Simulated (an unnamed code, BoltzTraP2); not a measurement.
**Carriers in GaN**

Aim: where do the bands of GaN have their extrema, how heavy are electrons and holes, and what Seebeck coefficient follows?

Program: the unnamed code. Level of theory: DFT PBEsol, scalar-relativistic, plane waves, PAW. Results are calculated unless marked as measured.

**What experiment says.**

“On the origin of Blue Luminescence in Mg doped GaN” (2017, arxiv:1708.04036) quotes from earlier work for GaN, wurtzite (literature experimental value, sample not described, 2 K): band gap (band gap at 2 K) 3.51 eV [Literature value quoted for comparison without method or sample details; may be an …].

“Temperature dependent photon emission spectra of free excitons in phonon field of GaN” (2005, arxiv:cond-mat/0501724) quotes from earlier work for GaN, wurtzite (literature value used as model input): effective mass (electron effective mass, quoted measured value) 0.2 m0 [literature value quoted in passing as well measured; method, direction and temperature …].

The database entry behind the starting cell differs from later determinations by our own check (about 0.3 % short, ideal inner coordinate), so it need not match the best structure at ambient conditions.

## (1) Set-up

It takes space group P6_3mc (No. 186, hexagonal). Conventional cell: a = 3.180 Å, b = 3.180 Å, c = 5.166 Å, α = 90.00°, β = 90.00°, γ = 120.00°. Nearest to Ga lie 4 N at 1.94 to 1.95 Å. Nearest to N lie 4 Ga at 1.94 to 1.95 Å. Farther neighbours and most contacts between anions are not listed.

## (2) A first look on a coarse mesh

A coarse mesh with broad smearing shows cheaply whether there is a gap and how far the cell is from rest. The later settings follow from it.

The input, input.yaml:

```yaml
crystal:
  lattice:
    - [3.18, 0.0, 0.0]
    - [-1.59, 2.753961, 0.0]
    - [0.0, 0.0, 5.166]
  atoms:
    - { symbol: Ga, position: [0.333333, 0.666667, 0.0] }
    - { symbol: Ga, position: [0.666667, 0.333333, 0.5] }
    - { symbol: "N", position: [0.333333, 0.666667, 0.375] }
    - { symbol: "N", position: [0.666667, 0.333333, 0.875] }
kpoints:
  mp_grid: { grid: [6, 6, 4] }
hamiltonian:
  xc: pbesol
scf:
  occupations: { method: gaussian, width: 0.05 }
output:
  forces: true
  stress: true
  eigenvalues: true
```

Started as:

```
$ dft run input.yaml --threads 4 --pin off --max-ram 9216MiB --backend cpu --events-out ev --progress --plain --runs-dir out
```

Numbers of over 12 decimals in the logs are rounded to 6 here.

Output:

```text
Warning: the atoms were moved onto the symmetric positions of the space group found under crystal.symmetry.tolerance 1.0e-5 (fractional; no operation is sought that the atoms, as they stand in a round, miss by more than twice it, and no atom is moved by as much as it), and the run uses the moved positions. Before a round's move an operation carried an atom to 3.18e-6 Å from where it should land, the largest such dist [...]
Engine: dft, aarch64-unknown-linux-gnu
Pseudopotentials: kind: paw
Pseudopotential: Ga, paw, valence charge 13, recommended cutoff 420 eV (normal), Ga.paw
Pseudopotential: N, paw, valence charge 5, recommended cutoff 420 eV (normal), N.paw
Functional definition: PBEsol
  exchange = pbesol_x
  correlation = pbesol_c
Crystal: 4 atoms, lattice volume = 45.242 Å³
Basis set: ecut = 420 eV, 881 PW (Γ), exchange–correlation on 48×48×72 points (8 copies of the dense FFT grid, shifted against one another)
Bands: 22, of which v1, the nominal top of the filled ones, is band 18 counted from 1 (17 counted from 0)
Symmetry: 12 space group operations
Space group: P63mc (ITA 186), of the structure as read, at distance tolerance 3.6e-5 Å
k-points: 21 of 144 (time reversal used)
Non-local potential: Ga, projectors of the file, l = 0: 2, l = 1: 2, l = 2: 3, l = 3: 1
Non-local potential: N, projectors of the file, l = 0: 2, l = 1: 2, l = 2: 1
PAW form: soft (Blöchl's): semilocal exchange-correlation on the pseudo side does not see the compensation charge
PAW frozen core: Ga, regenerated for the run's functional, and the local potential with it (the file was generated under x = pbe(κ = 0.804, μ = 0.219515), c = pbe(β = 0.066725))
PAW frozen core: N, regenerated for the run's functional, and the local potential with it (the file was generated under x = pbe(κ = 0.804, μ = 0.219515), c = pbe(β = 0.066725))
PAW one-centre angular grid: Ga, 590 points (default); XC on 64 Gauss nodes
PAW one-centre angular grid: N, 110 points (default); XC on 64 Gauss nodes
Initial density: superposition of atomic densities (neutral atoms: chi_scale 0, normalization atom), corrected by the library's trained network
Initial wavefunctions: pseudopotential atomic-orbital guess
Functional: x = pbesol(κ = 0.804, μ = 0.123457), c = pbesol(β = 0.046)
SCF iter   1: F=—  HF=-8245.706290 eV  |F-HF|=—  |Δ(HF+E_count)|=         —  Δρ=1.25e-2  dr2=6.84e-2  ethr=1.77e-3  ⟨swp⟩=5.1  Hψ=1850  notcnv=0
preconditioner: auto → Resta (q_TF=auto, 2.626 Å⁻¹)  ε∞=5.0  [insulator: Δε(μ)=1.813 eV  Ē_g=16.532 eV  σ=0.050 eV  W_gap=1.00  n_scr=22 (ndim 8)  ℏωp=33.1 eV  f_vac=0.008  D(μ)=0.00/eV (n_scr^D=0)  ε∞_Penn≈5.0]
SCF iter   2: F=—  HF=-8245.686913 eV  |F-HF|=—  |Δ(HF+E_count)|=   1.94e-2  Δρ=1.88e-3  dr2=1.64e-3  ethr=1.90e-4  ⟨swp⟩=2.1  Hψ=820  notcnv=0
SCF iter   3: F=—  HF=-8245.686714 eV  |F-HF|=—  |Δ(HF+E_count)|=   1.99e-4  Δρ=8.68e-4  dr2=2.51e-4  ethr=4.57e-6  ⟨swp⟩=2.1  Hψ=596  notcnv=0
SCF iter   4: F=—  HF=-8245.686734 eV  |F-HF|=—  |Δ(HF+E_count)|=   2.00e-5  Δρ=1.35e-4  dr2=9.73e-6  ethr=6.96e-7  ⟨swp⟩=2.0  Hψ=840  notcnv=0
SCF iter   5: F=—  HF=-8245.686710 eV  |F-HF|=—  |Δ(HF+E_count)|=   2.34e-5  Δρ=1.02e-4  dr2=2.84e-6  ethr=2.70e-8  ⟨swp⟩=2.0  Hψ=836  notcnv=0
SCF iter   6: F=—  HF=-8245.686711 eV  |F-HF|=—  |Δ(HF+E_count)|=   1.29e-6  Δρ=2.49e-5  dr2=1.88e-7  ethr=7.88e-9  ⟨swp⟩=2.0  Hψ=793  notcnv=0
SCF iter   7: F=-8245.686712 eV  HF=-8245.686712 eV  |F-HF|=5.51e-9  |Δ(HF+E_count)|=   1.19e-7  Δρ=3.41e-6  dr2=5.54e-9  ethr=2.78e-10  ⟨swp⟩=4.3  Hψ=1717  notcnv=0
SCF 1 converged in 7 iterations: F = -8245.686712 eV  dr2 = 5.54e-9
  greatest PAW one-centre occupation: 0.995 electrons in one spin orbital (limit 2), on the Ga atom at site 1 (counted from 0), in its partial waves of l = 2
SCF converged after 7 iterations
Free energy (F): -8245.686712 eV
Harris-Foulkes:  -8245.686712 eV  (|F-HF|=5.51e-9)
Internal energy: -8245.686712 eV  (E = F + TS)
E sigma→0 (E₀):  -8245.686712 eV
Fermi energy:    10.667776 eV
--- Per-component energies (eV) ---
  E_band       = -10.468357
  E_kinetic    = 494.030034
  E_local      = -3889.019518  (includes V_loc(G=0)·N_el)
  E_nonlocal   = 951.099146
  E_hartree    = 1787.887310
  E_xc         = -255.580710
  E_vxc        = -267.991218  (∫ρ·V_xc dr)
  E_paw        = -4152.058524  (= ΣΔE_a)
  E_vpaw       = -874.361995  (= ΣTr[D̂ρ^β])
  E_aug_tail   = 0.000042  (compensation charges beyond the density's cutoff)
  E_ewald      = -3183.826644
  E_core_change = 1.782153  (= ΣΔE_core)
  E_smearing   = -0.000000  (= −TS)
  E_closure    = -0.000000  (closes the sum)
  Σ components = -8245.686712   (vs F -8245.686712, Δ=0.00e0)
--- Forces (eV/Å), atoms counted from 1 ---
  atom   1  Ga     0.00000000    -0.00000000    -0.13323266
  atom   2  Ga     0.00000000     0.00000000    -0.13323266
  atom   3  N      0.00000000    -0.00000000     0.13323044
  atom   4  N     -0.00000000     0.00000000     0.13323044
  max |Σ_I F_I| component: 4.44e-6 eV/Å
--- Stress (GPa, compression-positive) ---
        0.333873       0.000000       0.000000
        0.000000       0.333873       0.000000
        0.000000       0.000000       2.370304
  P = ⅓ Tr σ = 1.0127 GPa (10.127 kbar)
--- Band table (eV; the first three rows and the last of 21) ---
  k-point 0: bands = [... 14 lower, 8.6403, 9.6523, 9.7141, 9.7141, 11.6205, 13.9304, 18.8608, 19.5293]
  k-point 1: bands = [... 14 lower, 8.7899, 8.7899, 9.5496, 9.5496, 12.8135, 14.0386, 18.4708, 19.2275]
  k-point 2: bands = [... 14 lower, 9.1631, 9.1631, 9.1631, 9.1631, 13.9363, 13.9363, 18.1436, 18.1436]
  k-point 20: bands = [... 14 lower, 5.4227, 5.4227, 8.1910, 8.1910, 16.1124, 16.1124, 16.9118, 16.9118]
```

Run time: 0.76 s. Hardware: 4 threads of Arm Neoverse V1, shared host; peak memory 0.32 GiB.

A gap read on the k-mesh alone can miss the band edges.

This step gave:

| Property | Result |
| --- | --- |
| free energy | -8245.6867 eV |
| pressure | 1.013 GPa |
| energy per atom | -2061.4217 eV |
| volume per atom | 11.31 Å³ |
| VBM k | 0, 0, 0 |
| CBM k | 0, 0, 0 |
| gap on the ground-state mesh | 1.906 eV |
| direct gap on the ground-state mesh | 1.906 eV |

Force by atom:

| atom | x (eV/Å) | y (eV/Å) | z (eV/Å) | size |
| --- | --- | --- | --- | --- |
| Ga1 | 0.000 | 0.000 | -0.133 | 0.133 |
| Ga2 | 0.000 | 0.000 | -0.133 | 0.133 |
| N3 | 0.000 | 0.000 | 0.133 | 0.133 |
| N4 | 0.000 | 0.000 | 0.133 | 0.133 |

The cell starts compressed (1.0 GPa), and the mesh shows a gap of 1.91 eV.

## (3) Run at the given cell

The cell keeps its given size, so that the results do not carry the functional's error in volume. The ions relax in it.

input.yaml, the sections that differ from step 2:

```yaml
kpoints:
  mp_grid: { grid: [12, 12, 6] }
scf:
  occupations: { method: gaussian, width: 0.02 }
output:
  forces: true
  stress: true
  eigenvalues: true
  populations: true
relax:
  adjacent_minimum: "off"
  f_tol: 0.001
  max_steps: 60
# crystal, hamiltonian: as in step 2
```

Output:

```text
[...]
Warning: output.stress: scf.convergence.dr2_threshold = 1e-9 eV (the default of a walk held to its f_tol) is looser than the 4e-10 eV advised for a printed stress (1e-10 eV for each atom of the cell: 4). What an SCF threshold leaves in a stress goes as its square root, and in the free energy as the threshold itself, and one threshold admits the most on a small cell: [figures from the program's tests cut] Every solve  [...]
[...]
Crystal: 4 atoms, lattice volume = 45.242 Å³
Basis set: ecut = 420 eV, 881 PW (Γ), exchange–correlation on 48×48×72 points (8 copies of the dense FFT grid, shifted against one another)
Bands: 22, of which v1, the nominal top of the filled ones, is band 18 counted from 1 (17 counted from 0)
Symmetry: 12 space group operations
[...]
k-points: 76 of 864 (time reversal used)
[...]
SCF iter   1: F=—  HF=-8245.711841 eV  |F-HF|=—  |Δ(HF+E_count)|=         —  Δρ=1.27e-2  dr2=7.05e-2  ethr=1.77e-3  ⟨swp⟩=5.3  Hψ=6983  notcnv=0
[...]
SCF iter   7: F=-8245.691726 eV  HF=-8245.691726 eV  |F-HF|=5.26e-9  |Δ(HF+E_count)|=   1.07e-7  Δρ=3.13e-6  dr2=4.65e-9  ethr=2.78e-10  ⟨swp⟩=4.0  Hψ=5972  notcnv=0
SCF 1 converged in 7 iterations: F = -8245.691726 eV  dr2 = 4.65e-9
[...]
relax step   1: F+E_penalty+E_count = -8245.69172582 eV  Δ(F+E_penalty+E_count) = +0.000e0 eV  max|allowed force component| = 1.330e-1 eV/Å  Δτ_max = 0.0000 Å  (7 SCF iters, dr2 threshold 1.00e-7 eV, accepted)
[...]
iter 1 solved again at ethr=6.13e-8 eV; its pass at ethr=3.10e-3 eV (dr2=2.21e-5 eV) is discarded
[...]
SCF iter   3: F=-8245.692449 eV  HF=-8245.692449 eV  |F-HF|=1.48e-8  |Δ(HF+E_count)|=   1.34e-6  Δρ=1.93e-5  dr2=1.40e-7  ethr=3.07e-9  ⟨swp⟩=3.0  Hψ=7172  notcnv=0
SCF 2 converged in 3 iterations: F = -8245.692449 eV  dr2 = 1.40e-7
[...]
relax step   2: F+E_penalty+E_count = -8245.69244859 eV  Δ(F+E_penalty+E_count) = -7.228e-4 eV  max|allowed force component| = 9.277e-2 eV/Å  Δτ_max = 0.0016 Å  (3 SCF iters, dr2 threshold 1.11e-6 eV, accepted)
SCF iter   1: F=—  HF=-8245.693202 eV  |F-HF|=—  |Δ(HF+E_count)|=         —  Δρ=7.61e-4  dr2=1.22e-4  ethr=3.34e-6  ⟨swp⟩=2.9  Hψ=4710  notcnv=0
[...]
SCF iter   4: F=-8245.693153 eV  HF=-8245.693153 eV  |F-HF|=7.49e-8  |Δ(HF+E_count)|=   2.49e-8  Δρ=1.27e-5  dr2=4.67e-8  ethr=1.49e-9  ⟨swp⟩=5.0  Hψ=7274  notcnv=0
SCF 3 converged in 4 iterations: F = -8245.693153 eV  dr2 = 4.67e-8
relax step   3: F+E_penalty+E_count = -8245.69315251 eV  Δ(F+E_penalty+E_count) = -7.039e-4 eV  max|allowed force component| = 2.777e-3 eV/Å  Δτ_max = 0.0037 Å  (4 SCF iters, dr2 threshold 5.38e-7 eV, accepted)
[...]
relax step   4: F+E_penalty+E_count = -8245.69315256 eV  Δ(F+E_penalty+E_count) = -5.163e-8 eV  max|allowed force component| = 2.756e-3 eV/Å  Δτ_max = 0.0000 Å  (5 SCF iters, accepted)
SCF iter   1: F=—  HF=-8245.693169 eV  |F-HF|=—  |Δ(HF+E_count)|=         —  Δρ=2.64e-5  dr2=1.44e-7  ethr=4.04e-9  ⟨swp⟩=2.0  Hψ=4256  notcnv=0
[...]
SCF iter   4: F=-8245.693153 eV  HF=-8245.693153 eV  |F-HF|=1.22e-10  |Δ(HF+E_count)|=  4.73e-11  Δρ=6.68e-7  dr2=1.80e-10  ethr=2.78e-12  ⟨swp⟩=4.0  Hψ=5365  notcnv=0
SCF 5 converged in 4 iterations: F = -8245.693153 eV  dr2 = 1.80e-10
relax step   5: F+E_penalty+E_count = -8245.69315319 eV  Δ(F+E_penalty+E_count) = -6.291e-7 eV  max|allowed force component| = 2.976e-4 eV/Å  Δτ_max = 0.0001 Å  (4 SCF iters, accepted)
SCF converged after 4 iterations
Free energy (F): -8245.693153 eV
[...]
Internal energy: -8245.693153 eV  (E = F + TS)
E sigma→0 (E₀):  -8245.693153 eV
Fermi energy:    10.660906 eV
[...]
--- Forces (eV/Å), atoms counted from 1 ---
  atom   1  Ga    -0.00000000    -0.00000000     0.00029783
  atom   2  Ga     0.00000000     0.00000000     0.00029783
  atom   3  N      0.00000000    -0.00000000    -0.00029739
  atom   4  N     -0.00000000     0.00000000    -0.00029739
  max |Σ_I F_I| component: 8.78e-7 eV/Å
--- Stress (GPa, compression-positive) ---
        0.744899       0.000000       0.000000
        0.000000       0.744899       0.000000
        0.000000       0.000000       1.595328
  P = ⅓ Tr σ = 1.0284 GPa (10.284 kbar)
--- Band table (eV; the first three rows and the last of 76) ---
  k-point 0: bands = [... 14 lower, 8.6378, 9.6742, 9.7003, 9.7003, 11.6214, 13.9109, 18.8656, 19.5272]
  k-point 1: bands = [... 14 lower, 8.7057, 8.8576, 9.6260, 9.6260, 12.3045, 13.9683, 18.6703, 19.5581]
  k-point 2: bands = [... 14 lower, 8.8930, 8.8930, 9.4244, 9.4244, 13.2950, 14.0667, 18.2630, 18.6894]
  k-point 75: bands = [... 14 lower, 5.4031, 5.4031, 8.2104, 8.2104, 16.0993, 16.0993, 16.9351, 16.9351]
--- Relaxed structure (5 steps of the walk, 5 accepted, 0 SCFs on fresh bases) ---
  F+E_penalty+E_count = -8245.69315319 eV   max|allowed force component| = 2.976e-4 eV/Å
  atoms:
    - { symbol: Ga, position: [0.333333, 0.666667, -0.0010513] }
    - { symbol: Ga, position: [0.666667, 0.333333, 0.498949] }
    - { symbol: N, position: [0.333333, 0.666667, 0.376051] }
    - { symbol: N, position: [0.666667, 0.333333, 0.876051] }
--- Löwdin populations: 4 sites ---
  site symbol       q [e]
     0     Ga     12.2508
     1     Ga     12.2508
     2      N      5.7119
     3      N      5.7119
  spilling = 0.002075 (of n_electrons = 36.000000)
```

Elapsed: 8.9 s, on 4 threads; peak memory 0.43 GiB.

The steps of the relaxation:

| step | energy less that of the first step (eV) | largest force component (eV/Å) |
| --- | --- | --- |
| 1 | 0.0000 | 0.1330 |
| 2 | -0.0007 | 0.0928 |
| 3 | -0.0014 | 0.0028 |
| 4 | -0.0014 | 0.0028 |
| 5 | -0.0014 | 0.0003 |

The run keeps the 12 symmetry operations that it works with, so distortions that break them were not tested.

The relaxed structure:

```cif
data_structure
_symmetry_space_group_name_H-M 'P 1'
_symmetry_Int_Tables_number 1
_cell_length_a 3.1800
_cell_length_b 3.1800
_cell_length_c 5.1660
_cell_angle_alpha 90.000
_cell_angle_beta 90.000
_cell_angle_gamma 120.000
_cell_volume 45.24
loop_
_atom_site_label
_atom_site_type_symbol
_atom_site_fract_x
_atom_site_fract_y
_atom_site_fract_z
_atom_site_occupancy
Ga1 Ga 0.33333 0.66667 0.99895 1
Ga2 Ga 0.66667 0.33333 0.49895 1
N3 N 0.33333 0.66667 0.37605 1
N4 N 0.66667 0.33333 0.87605 1
```

Numbers from this step:

* free energy: -8245.6932 eV
* pressure: 1.028 GPa
* energy per atom: -2061.4233 eV
* gap on the ground-state mesh: 1.921 eV
* direct gap on the ground-state mesh: 1.921 eV

The relaxation ends 0.4 meV an atom lower, with a largest force component of 3.0e-4 eV/Å.

(Continued in part 2 of 3.)

[Launcher and loader lines and one remark on files are left out of these logs.]

[Logs are printed without paths, hosts, clocks, repeated set-up lines and the standing remarks that a program may print on its own settings, such as how far it seeks lower states.]

[Hosts, paths, dates, database ids (printed as entryN), source tags and the programs' standing remarks are cut or masked in the printed files.]
